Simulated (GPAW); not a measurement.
Consider MgSe (P6_3mc).

```xyz
4
Lattice="4.2215 0.0000 0.0000 -2.1107 3.6559 0.0000 0.0000 0.0000 6.8167" Properties=species:S:1:pos:R:3 pbc="T T T"
Se    0.0000    2.4373    2.5678
Se    2.1107    1.2186    5.9761
Mg    0.0000    2.4373    6.8052
Mg    2.1107    1.2186    3.3969
```

Absorber: atom 3, with 4 Se at 2.57 Å (tetrahedral, site symmetry 3m). Method: GPAW, LDA, full core hole (charged cell), 12-atom cell with 7.3 Å between holes, 4×4×4 k points, dipole transitions, Gaussian full width 0.9 eV up to 4 eV, rising linearly to 3.5 eV at 25 eV.

Q: Where do the maxima of the Mg K edge fall?

Main maxima up to 24 eV above the zero (height): 2.3 eV (2.48), 4.5 eV (2.01), 11.0 eV (1.02) and 15.8 eV (0.82). A K edge sees empty p states on the absorber. The total-energy difference plus the lowest empty eigenvalue puts the zero at 1308.52 eV. One term is added: -12.89 eV, since the hole is spin-paired here and a spin-polarised one costs that much less in the free atom (computed apart). The photon energy is then 1295.63 eV. The tabulated edge of the element is 1303 eV. The functional and the charged cell's background leave an error in such absolute values: in the free atom LDA prices this hole 6.5 eV below PBE (computed apart), and PBE is itself good to a few eV.

The Mg K spectrum (energy from the lowest empty level; intensity scaled to a mean of 1 over the first 20 eV; polarised curves are means over the symmetry-equivalent atoms):

```
E (eV)  isotropic  ε ⊥ c  ε ∥ c
  -2.0       0.00   0.00   0.00
  -1.4       0.00   0.00   0.00
  -0.8       0.00   0.00   0.00
  -0.2       0.00   0.00   0.00
   0.4       0.02   0.02   0.02
   1.0       0.18   0.18   0.17
   1.6       1.08   1.07   1.10
   2.2       2.43   2.41   2.46
   2.8       2.02   1.89   2.29
   3.4       1.68   1.62   1.81
   4.0       1.88   1.94   1.76
   4.6       2.00   2.25   1.49
   5.2       1.46   1.60   1.18
   5.8       1.08   0.98   1.26
   6.4       1.03   0.94   1.21
   7.0       1.01   0.96   1.11
   7.6       0.96   0.93   1.03
   8.2       0.92   0.89   0.97
   8.8       0.85   0.81   0.94
   9.4       0.83   0.80   0.90
  10.0       0.91   0.93   0.86
  10.6       1.00   1.08   0.84
  11.2       1.01   1.09   0.86
  11.8       0.93   0.96   0.87
  12.4       0.82   0.81   0.83
  13.0       0.74   0.72   0.78
  13.6       0.72   0.69   0.78
  14.2       0.73   0.69   0.83
  14.8       0.77   0.72   0.88
  15.4       0.81   0.77   0.89
  16.0       0.82   0.81   0.84
  16.6       0.80   0.82   0.76
  17.2       0.77   0.81   0.69
  17.8       0.74   0.79   0.65
  18.4       0.72   0.76   0.63
  19.0       0.70   0.73   0.63
  19.6       0.68   0.71   0.63
  20.2       0.68   0.69   0.65
  20.8       0.67   0.67   0.68
  21.4       0.66   0.65   0.70
  22.0       0.65   0.62   0.70
  22.6       0.62   0.59   0.69
  23.2       0.60   0.57   0.67
  23.8       0.58   0.55   0.65
  24.4       0.57   0.54   0.62
  25.0       0.56   0.55   0.60
  25.6       0.57   0.56   0.58
  26.2       0.58   0.59   0.56
  26.8       0.60   0.62   0.56
  27.4       0.62   0.64   0.57
  28.0       0.63   0.65   0.58
  28.6       0.63   0.66   0.58
  29.2       0.63   0.66   0.58
  29.8       0.63   0.66   0.57
  30.4       0.63   0.65   0.58
  31.0       0.63   0.65   0.60
  31.6       0.63   0.64   0.63
```

The mesh is coarse (0.26 Å⁻¹ between points), so small maxima may be mesh ripples. The structure is a computed Materials Project entry and may be a hypothetical form.

Measured cost of the runs behind these results (GPAW, LDA, MgSe, cutoff 430 eV), all on 4 MPI ranks of Arm Neoverse V2, shared host:

| run | atoms | k-mesh | spectrum's k-mesh | empty bands | core hole | wall time |
| --- | --- | --- | --- | --- | --- | --- |
| SCF | 4 | 7×7×4 | – | – | – | 24 s |
| core-level spectrum | 12 | 3×3×3 | 4×4×4 | 190 | FCH | 8 min |

[Banner, clock and machine lines of the logs are left out without a mark of their own.]

[Logs are printed without paths, hosts, clocks, repeated set-up lines and the standing remarks that a program may print on its own settings, such as how far it seeks lower states.]

[Hosts, paths, dates, database ids (printed as entryN), source tags and the programs' standing remarks are cut or masked in the printed files.]

[Lists of maxima count a maximum above −3 eV only where it reaches 4 % of the highest in the window and stands out from its surroundings by 2 % of it (1.5 % where it reaches 55 %); shoulders and weaker maxima are passed over, and of the rest the first, up to two pre-edge ones and the few strongest are named.]
